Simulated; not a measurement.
# HfO2 (P2_1/c): Al_Hf, q = −1, part 2 of 2

Wanted: the geometry of Al_Hf at charge −1 in HfO2 (P2_1/c), and the states that it brings. We take a cell of 96 host atoms with 1 Hf taken out and 1 Al put in.

Plane-wave PAW DFT, r2SCAN; relaxation and single points of a defect supercell at fixed charge in a uniform background.

So far: Starting point; Relaxing the atoms, r2SCAN.

## 3. Single point

Level of this step: plane-wave PAW DFT, r2SCAN; single point of a charged defect supercell on the structure relaxed with r2SCAN; PAW set soft_1.

The relaxed structure is kept and the sampling changed to a 2×2×2 shifted mesh. This run also reports how far each state near the gap is spread.

The sampling is now a 2×2×2 shifted mesh.

The input, qm1.point/input.yaml:

```yaml
crystal:
  checkpoint: "../qm1.relax.run"
  host: checkpoint
total_charge: -1
basis:
  ecutwfc: 500
  xc_grid: 2
hamiltonian:
  xc: r2scan
  pseudopotentials: { kind: paw, paw: { folder: soft_1 } }
kpoints:
  mp_grid: { grid: [2, 2, 2], shift: [0.5, 0.5, 0.5] }
scf:
  occupations: { method: fermi_dirac, width: 0.01 }
  max_iter: 80
output:
  forces: true
  eigenvalues: true
  charged_corrections:
    epsilon: [[5.04, 0.0, 0.14], [0.0, 5.07, 0.0], [0.14, 0.0, 4.75]]
    static_epsilon: [[20.65, 0.0, 1.35], [0.0, 18.84, 0.0], [1.35, 0.0, 15.26]]
    defect_position: [0.638089, 0.520914, 0.604131]
  eigenstates: { localisation: true }
  populations: true
  band_densities: [{ bands: [v1, v1] }, { bands: [c1, c1] }]
  write_density: true
  write_potential: true
  volumetric_format: npy
checkpoint:
  read: "../qm1.relax.run"
  write: "../qm1.point.run"
  compress: false
  write_wavefunctions: false
  write_every: 100000
```

Run with:

```console
$ dft run input.yaml --threads 5 --pin off --max-ram 37683MiB --backend cuda --events-out ev --progress --plain --runs-dir out
```

Numbers of over 12 decimals in the logs are rounded to 6 here.

Output:

```text
[...]
crystal.checkpoint: the structure is that of <dir>, a `relax` run, at its step 8: its result, under r2scan at a charge of -1 e; 96 atoms read, 0 with a starting moment; crystal.structure_sha256 for this input is
[...]
GPU FFT provider: cuFFT
GPU libraries: cuBLAS 13.8.2, cuFFT 12.4.0, cuSOLVER 12.3.4
Crystal: 96 atoms, lattice volume = 1107.655 Å³
Basis set: ecut = 500 eV, 28081 PW (Γ), exchange–correlation on 150×160×160 points (8 copies of the dense FFT grid, shifted against one another)
Bands: 717, of which v1, the nominal top of the filled ones, is band 597 counted from 1 (596 counted from 0)
Symmetry: 1 space group operations
[...]
k-points: 4 of 8 (time reversal used)
[...]
Stability of the state it starts from, as read at its close in the unpolarized treatment: not read negative (Ritz values of 1 − χ₀K, real part plus size of imaginary part, from 1.0 to 1.6, by its mixing steps under no symmetry)
[...]
GPU buffer pool allocated for 480000 grid points (all kernels)
[...]
SCF iter   4: F=-524857.872299 eV  HF=-524857.872299 eV  |F-HF|=9.90e-9  |Δ(HF+E_count)|=   4.77e-9  Δρ=1.68e-6  dr2=2.16e-8  dr2_τ=1.78e-9  ethr=8.38e-12  ⟨swp⟩=10.0  Hψ=27220  notcnv=0
SCF 1 converged in 4 iterations: F = -524857.872299 eV  dr2 = 2.16e-8
[...]
SCF converged after 4 iterations
Free energy (F): -524857.872299 eV
[...]
Internal energy: -524857.872299 eV  (E = F + TS)
E sigma→0 (E₀):  -524857.872299 eV
Fermi energy:    14.656599 eV
[...]
--- Forces (eV/Å), atoms counted from 1 ---
  atom   1  Hf     0.00185888     0.00141574     0.00237209
  atom   2  Hf     0.00570934     0.00436164     0.00734691
  [... 19 atoms left out ...]
  atom  22  O     -0.00011895    -0.00120186    -0.00442351
  [... 30 atoms left out ...]
  atom  53  O     -0.00216711     0.00007997    -0.00264249
  [... 14 atoms left out ...]
  atom  68  O      0.00132562    -0.00109673     0.00238603
  [... 4 atoms left out ...]
  atom  73  Hf     0.00787329    -0.00505553     0.00252088
  [... 10 atoms left out ...]
  atom  84  O     -0.00456632     0.00082118     0.00060986
  [... 3 atoms left out ...]
  atom  88  Al     0.00466664     0.00206298     0.00096003
  [... 1 atom left out ...]
  atom  90  O      0.00292740    -0.00098338    -0.00177779
  atom  91  O     -0.00277041    -0.00481096     0.00062141
  [... 1 atom left out ...]
  atom  93  O      0.00307416    -0.00091679    -0.00126984
  [... 3 atoms left out ...]
  max |Σ_I F_I| component: 1.46e-3 eV/Å
[...]
F Makov-Payne    = n/a  (the rows are of the electrons' constant alone; dft place-levels tells what screens the charge)
[...]
--- Band table (eV) ---
[...]
[... further k-points left out ...]
--- Löwdin populations: 96 sites ---
  site symbol       q [e]
     0     Hf     24.5031
     1     Hf     24.4983
  [... 19 atoms left out ...]
    21      O      6.7340
  [... 30 atoms left out ...]
    52      O      6.7269
  [... 14 atoms left out ...]
    67      O      6.7609
  [... 4 atoms left out ...]
    72     Hf     24.4881
  [... 10 atoms left out ...]
    83      O      6.7184
  [... 3 atoms left out ...]
    87     Al      1.7740
  [... 1 atom left out ...]
    89      O      6.6857
    90      O      6.7608
  [... 1 atom left out ...]
    92      O      6.7491
  [... 3 atoms left out ...]
  spilling = 0.002789 (of n_electrons = 1194.000000)
--- Band densities, each state counted as filled ---
  window                                       electrons  max residual (eV)  cut levels
  bands: [v1, v1]                               2.000000             4.6e-9           0
  bands: [c1, c1]                               2.000000             7.3e-5           0
```

Elapsed: 16 s, on 1 × NVIDIA H100 80GB HBM3 with 5 threads of AMD EPYC 7R13 (Zen 3), shared host; peak memory 3.9 GiB; 63 s of CPU time.

In the SCF lines HF is the Harris–Foulkes energy and dr2 the Hartree energy of the density residual, in eV; the loop may stop once dr2 is under the threshold and the program's other checks hold. Hψ counts applications of the Hamiltonian.

Under r2SCAN at a 2×2×2 shifted mesh the largest force component on this structure is 0.01 eV/Å.

From eigenstates.tsv, first k-point; energies on the run's zero. The participation number counts the atoms that a state is spread over, of 96; bands count from 0.

```tsv
spin	band	energy (eV)	occupation	participation	largest share on	share
both	591	11.922	2.00	34.8	O93	0.08
both	592	11.960	2.00	54.4	O93	0.04
both	593	12.000	2.00	38.7	O93	0.06
both	594	12.142	2.00	13.3	O90	0.24
both	595	12.235	2.00	28.2	O95	0.07
both	596	12.298	2.00	18.6	O93	0.16
both	597	17.069	0.00	58.7	Hf50	0.03
both	598	17.155	0.00	61.4	Hf61	0.03
both	599	17.273	0.00	65.2	Hf4	0.03
both	600	17.423	0.00	53.4	Hf25	0.05
both	601	17.434	0.00	57.4	Hf40	0.04
```

Under r2SCAN at the first k-point of a 2×2×2 shifted mesh, the highest filled state is spread over 19 of 96 atoms, and the lowest empty one, 4.77 eV above it, is spread over 59 of 96 atoms.

Löwdin populations of the atoms near the centre, and their excess over far atoms of the same element, which can also hold differences between inequivalent host sites (the log counts sites from 0):

```tsv
atom	distance from the centre (Å)	electrons	excess
Al88	0.25	1.774	-
O93	1.87	6.749	0.040
O68	1.95	6.761	0.052
O91	1.97	6.761	0.051
O22	2.04	6.734	0.025
O84	2.11	6.718	0.009
O53	2.22	6.727	0.017
O90	2.57	6.686	-0.024
```

Smooth density of the highest filled band in the ab plane at fractional z = 0.604, through the centre, with atoms of Hf and O and Al within 0.45 Å of it.

Values in Å⁻³, 13 rows by 16 columns, each cell a mean:
```
0.00 0.00 0.00 0.00 0.00 0.00 0.01 0.06 0.01 0.00 0.00 0.00 0.00 0.00 0.00 0.02
0.00 0.00 0.00 0.00 0.00 0.00 0.00 0.01 0.01 0.00 0.00 0.00 0.00 0.00 0.00 0.00
0.00 0.00 0.00 0.00 0.00 0.00 0.00 0.00 0.00 0.00 0.00 0.00 0.00 0.00 0.00 0.00
0.00 0.00 0.00 0.00 0.00 0.00 0.00 0.00 0.02 0.03 0.01 0.00 0.00 0.00 0.00 0.00
0.00 0.00 0.00 0.00 0.00 0.00 0.00 0.01 0.02 0.03 0.01 0.00 0.00 0.00 0.00 0.00
0.00 0.00 0.00 0.00 0.00 0.00 0.00 0.00 0.00 0.00 0.00 0.00 0.00 0.00 0.00 0.00
0.00 0.00 0.00 0.00 0.00 0.00 0.01 0.05 0.01 0.00 0.00 0.00 0.00 0.00 0.00 0.00
0.00 0.00 0.00 0.00 0.00 0.00 0.02 0.13 0.02 0.00 0.00 0.00 0.00 0.00 0.00 0.01
0.00 0.00 0.00 0.00 0.00 0.00 0.00 0.01 0.01 0.00 0.00 0.00 0.00 0.00 0.00 0.00
0.00 0.00 0.00 0.00 0.00 0.00 0.00 0.00 0.00 0.00 0.00 0.00 0.00 0.00 0.00 0.00
0.00 0.00 0.00 0.00 0.00 0.00 0.00 0.00 0.01 0.01 0.00 0.00 0.00 0.00 0.00 0.00
0.00 0.00 0.00 0.00 0.00 0.00 0.00 0.00 0.00 0.00 0.00 0.00 0.00 0.00 0.00 0.00
0.00 0.00 0.00 0.00 0.00 0.00 0.00 0.00 0.00 0.00 0.00 0.00 0.00 0.00 0.00 0.00
```
Columns run along a (10.2 Å), rows up along b (10.4 Å). Atoms in or near the plane, at fractional coordinates: Hf at (0.36, 0.27), Hf at (0.14, 0.02), O at (0.47, 0.41), Hf at (0.37, 0.76), Hf at (0.14, 0.52), O at (0.47, 0.91), Hf at (0.86, 0.28), Hf at (0.64, 0.02), O at (0.97, 0.41), Al at (0.62, 0.51), O at (0.97, 0.91).

Smooth density of the lowest empty band in the ab plane at fractional z = 0.604, through the centre, with atoms of Hf and O and Al within 0.45 Å of it.

Ten steps, logarithmic in the rise over the least value, from '0' (0.00 × 1e-2 Å⁻³) to '9' (1.02 × 1e-2 Å⁻³), each cell a mean:
```
54588776543213555797776543135
42688633454325634787434554346
22566422456422313565314666434
11344212567532201333115786322
20122224666776310111235677764
31023346776887410012346558985
32134455775664210112345656664
22356554456642101122224665322
01478752245430001233322454200
34579741122210001345542232002
57877765321000111345653000013
68888997532002321234653000014
54588776543125632345542122125
52588634554237742345422344345
32466413566523431233213676433
01233212577532110111124686432
20123345656775310122356567875
31023457866876420134567657875
32134556666643320245566666444
21356654357641221456643566412
11478753145430111578641344300
34589841122211244699632122101
57878765321002478887765321013
68888997532103579888997532024
```
Columns run along a (10.2 Å), rows up along b (10.4 Å). Atoms in or near the plane, at fractional coordinates: Hf at (0.36, 0.27), Hf at (0.14, 0.02), O at (0.47, 0.41), Hf at (0.37, 0.76), Hf at (0.14, 0.52), O at (0.47, 0.91), Hf at (0.86, 0.28), Hf at (0.64, 0.02), O at (0.97, 0.41), Al at (0.62, 0.51), O at (0.97, 0.91).

Valence density in the ab plane at fractional z = 0.604, through the centre, with atoms of Hf and O and Al within 0.45 Å of it. It is the smooth field of the valence electrons, not physical close to the nuclei.

Values in e/Å³, 13 rows by 16 columns, each cell a mean:
```
 1  2  6  1  0  0  1  3  2  2  5  1  0  0  1  3
 1  0  0  0  0  0  1  3  1  0  0  0  0  0  1  3
 0  0  0  0  0  5  5  1  0  0  0  0  1  6  3  0
 0  0  0  0  0  4  4  0  0  0  0  0  1  4  2  0
 1  0  0  0  0  0  0  0  1  1  0  0  0  0  0  0
 0  5 16  2  0  0  0  0  0  0  0  0  0  0  0  0
 1  8 24  3  0  0  0  1  1  0  0  0  0  0  0  1
 2  0  0  0  0  0  1  4  2  0  0  0  0  0  1  4
 0  0  0  0  0  2  2  1  0  0  0  0  1  3  2  1
 0  0  0  0  1  9  6  0  0  0  0  0  1  9  4  0
 1  0  0  0  0  1  0  0  1  0  0  0  0  1  0  0
 0  1  2  0  0  0  0  0  0  1  2  1  0  0  0  0
 0 11 33  4  0  0  0  0  0 10 34  4  0  0  0  0
```
Columns run along a (10.2 Å), rows up along b (10.4 Å). Atoms in or near the plane, at fractional coordinates: Hf at (0.36, 0.27), Hf at (0.14, 0.02), O at (0.47, 0.41), Hf at (0.37, 0.76), Hf at (0.14, 0.52), O at (0.47, 0.91), Hf at (0.86, 0.28), Hf at (0.64, 0.02), O at (0.97, 0.41), Al at (0.62, 0.51), O at (0.97, 0.91).

From the caveats of place-levels on the r2SCAN run of this state at a 2×2×2 shifted mesh, each cut to its opening words:

- charge −1: it parts from the run at its places by a charge that spreads by about 3.6 Å along one vector (1.7 Å or more is wide), by its potential at epsilon [[5.04, 0, [...]
- charge −1: its displacements don't fall off away from the defect: farther atoms stand 0.023 Å off the host's places

## 4. What came out

```json
{
 "charge": "−1",
 "total moment": "none, the run has no spin polarisation",
 "energy gained in the first finished relaxation of this state as set up": "2.82 eV, from the randomly displaced start",
 "largest displacement from the ideal sites": "0.33 Å",
 "neighbours of Al88": "O 1.86, O 1.93, O 1.95, O 2.06, O 2.07, O 2.13 Å",
 "move of Al88 off its site": "0.24 Å",
 "highest filled state at the first k-point": "spread over 19 of 96 atoms",
 "lowest empty state at the first k-point": "4.77 eV above it, spread over 59 of 96 atoms"
}
```

**Reading.** At charge −1 the cell relaxes by 2.82 eV from its start (a figure that depends in part on that start) in its first finished relaxation; after the last one (r2SCAN) atoms stand up to 0.33 Å from the ideal sites; at the first k-point the highest filled state is spread over 19 of 96 atoms and the lowest empty one lies 4.77 eV above it. place-levels (r2SCAN) holds charge −1 at 0 μB, and puts (0/−1) at 0.05 eV (no change of the lowest state) above the valence top, with a gap of 4.60 eV. The energy fell by 2.823 eV from the randomly displaced start; against the sites as typed, O90 ends farthest off, by 0.33 Å, once the mean shift is taken out. Against a neutral run at the same places, place-levels reads the difference in charge as wide (3.59 Å where it is widest against the cell, wide from 1.75 Å); the carrier so read can be that of either run. What this leaves open: r2SCAN makes the gap too small and tends to spread out bound carriers; spin–orbit coupling, which can matter with heavy atoms, is left out.

[Logs are printed without paths, hosts, clocks, repeated set-up lines and the standing remarks that a program may print on its own settings, such as how far it seeks lower states.]

[Hosts, paths, dates, database ids (printed as entryN), source tags and the programs' standing remarks are cut or masked in the printed files.]

[A defect's name tells the site on which it was built; relaxed atoms can leave that site.]

[For some hosts the program warned that the k-mesh of the response run may be too coarse for force constants and the static dielectric constant; such warnings are not shown here.]
